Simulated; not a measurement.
All by the program, r2SCAN, independent particles, without spin-orbit coupling, without spin polarisation; meshes and broadenings differ.

Order these by Drude plasma energy along the first axis, lowest first.
A. Nb (Im-3m), 18.4 Å³ an atom
B. TiB2 (P6/mmm), 8.6 Å³ an atom
C. GePt (Pnma), 16.1 Å³ an atom
D. HfB2 (P6/mmm), 9.9 Å³ an atom

B (3.81 eV), C (4.39 eV), D (4.87 eV), A (9.01 eV).

For reference: HfB2, a metal, with a Drude term, main peak of the conductivity above 1 eV at 9.34 eV; TiB2, a metal, with a Drude term, main peak of the conductivity above 1 eV at 8.68 eV; GePt, a metal, with a Drude term, main peak of the conductivity above 1 eV at 6.23 eV; Nb, a metal, with a Drude term, main peak of the conductivity above 1 eV at 4.64 eV.

Wall times in the study that this comes from, which may hold more runs than are used here, on shared hosts:

| run | level | formula | atoms | k-mesh | cutoff | dense mesh | hardware | wall time |
| --- | --- | --- | --- | --- | --- | --- | --- | --- |
| SCF and bands | PBE | HfB2 | 3 | 8×8×7 | 420 eV | – | 4 threads of Arm Neoverse V1 | 0.94 s |
| SCF and optical response | r2SCAN | HfB2 | 3 | 11×11×9 | 500 eV | 12×12×10 | 4 threads of Arm Neoverse V1 | 93 s |
| SCF and bands | PBE | TiB2 | 3 | 8×8×7 | 420 eV | – | 4 threads of Arm Neoverse V2 | 0.59 s |
| SCF and optical response | r2SCAN | TiB2 | 3 | 11×11×9 | 500 eV | 15×15×10 | 4 threads of Arm Neoverse V2 | 48 s |
| SCF and bands | PBE | GePt | 8 | 4×6×4 | 420 eV | – | 4 threads of AMD EPYC 9R14 (Zen 4) | 12 s |
| SCF and optical response | r2SCAN | GePt | 8 | 4×6×4 | 500 eV | 4×6×4 | 4 threads of AMD EPYC 9R14 (Zen 4) | 7.3 min |
| SCF and bands | PBE | Nb | 1 | 9×9×9 | 420 eV | – | 4 threads of Arm Neoverse V1 | 0.42 s |
| SCF and optical response | r2SCAN | Nb | 1 | 12×12×12 | 500 eV | 14×14×14 | 4 threads of Arm Neoverse V1 | 8.8 s |
